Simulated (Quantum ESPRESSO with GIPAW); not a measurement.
# SrMgF4: reducing one 19F shielding tensor by hand

A GIPAW calculation (PBEsol, plane-wave PAW, Quantum ESPRESSO with GIPAW in a patched development version; no macroscopic shape term) gives this shielding tensor, in ppm and Cartesian axes, for one F site of SrMgF4 (atom 7; bound to MgSr3; site symmetry m):

```
    233.23        0.00        0.00
      0.00      235.86      -43.12
      0.00      -45.50      228.19
```

The cell is the Cmc2_1 form of a database entry, atoms relaxed, static and at 0 K.

Shifts follow from reference lines fitted to measured solids with this functional and these files. 19F: δ = (90.6 − σ) / 1.258, zero at CFCl3, fitted to 14 measured values, from BaF2, BaLiF3, CdF2, InF3, K3YF6, KF, LiF, MgF2 and NaF and others, with a scatter of 7.1 ppm r.m.s. (CaF2 and ScF3 fall off this line, as semilocal functionals put their cations' empty d or f shells too low, and are left out), on σ without the shape term. Kinds of site that fitted badly were split off after the misses were seen, so the scatter is that of the points kept.

**Task.** Find the isotropic shielding, the principal values, span and skew, and the reduced anisotropy and asymmetry, and turn them into shifts.

1. The isotropic value is a third of the trace: (233.23 + 235.86 + 228.19) / 3 = 232.4 ppm.

2. Line positions depend to first order on the symmetric part alone, (σ + σᵀ)/2. The antisymmetric part, at most 1.2 ppm here, drops out. Less the isotropic value, the symmetric part is

```
      0.80        0.00        0.00
      0.00        3.43      -44.31
      0.00      -44.31       -4.24
```

3. For this traceless matrix D, let p = tr(D²)/6 = 659.5 and q = det(D)/2 = -794.5. With φ = arccos(q / p^(3/2)) / 3 = 30.90°, the eigenvalues are 2√p cos(φ + 120°·m): 44.1, 0.8 and -44.9. So σ11 = 187.5, σ22 = 233.2 and σ33 = 276.5 ppm.

4. Span Ω = σ33 − σ11 = 89.0 ppm. Skew κ = 3(σ_iso − σ22)/Ω = -0.03.

5. In the Haeberlen order, zz is the value farthest from σ_iso (187.5), yy the nearest (233.2). The reduced anisotropy is σ_zz − σ_iso = -44.9 ppm and η = (σ_yy − σ_xx)/(σ_zz − σ_iso) = 0.96.

6. On the shift scale δ = (90.6 − σ) / 1.258: δ_iso = -112.8 ppm, δ11 = -77.1, δ22 = -113.5, δ33 = -147.9 ppm. From the shielding alone, a static powder pattern of a rigid site has its edges at δ11 and δ33 and its peak at δ22; dipolar couplings among these abundant spins would blur it. The line's scatter, 7.1 ppm, is the least error to expect on δ_iso. The slope was fitted to isotropic values, so its use on principal values is an assumption.

Measured cost of this study's runs, whether or not they are used above (PBEsol, SrMgF4, 12 atoms, k-mesh 4×4×3, cutoff 65 Ry), all on 4 MPI ranks of Arm Neoverse V2, shared host:

| program | run | wall time |
| --- | --- | --- |
| Quantum ESPRESSO's pw.x | SCF | 75 s |
| Quantum ESPRESSO's gipaw.x | NMR shieldings | 24 min |

Each time is that of one step. Some steps read the files of earlier runs, which need not all be listed here.

[Banner, clock, file and message-heading lines were taken out of the pw.x and gipaw.x logs.]

[Logs are printed without paths, hosts, clocks, repeated set-up lines and the standing remarks that a program may print on its own settings, such as how far it seeks lower states.]

[Hosts, paths, dates, database ids (printed as entryN), source tags and the programs' standing remarks are cut or masked in the printed files.]

[This study's Quantum ESPRESSO runs used a patched development version (8.0dev).]
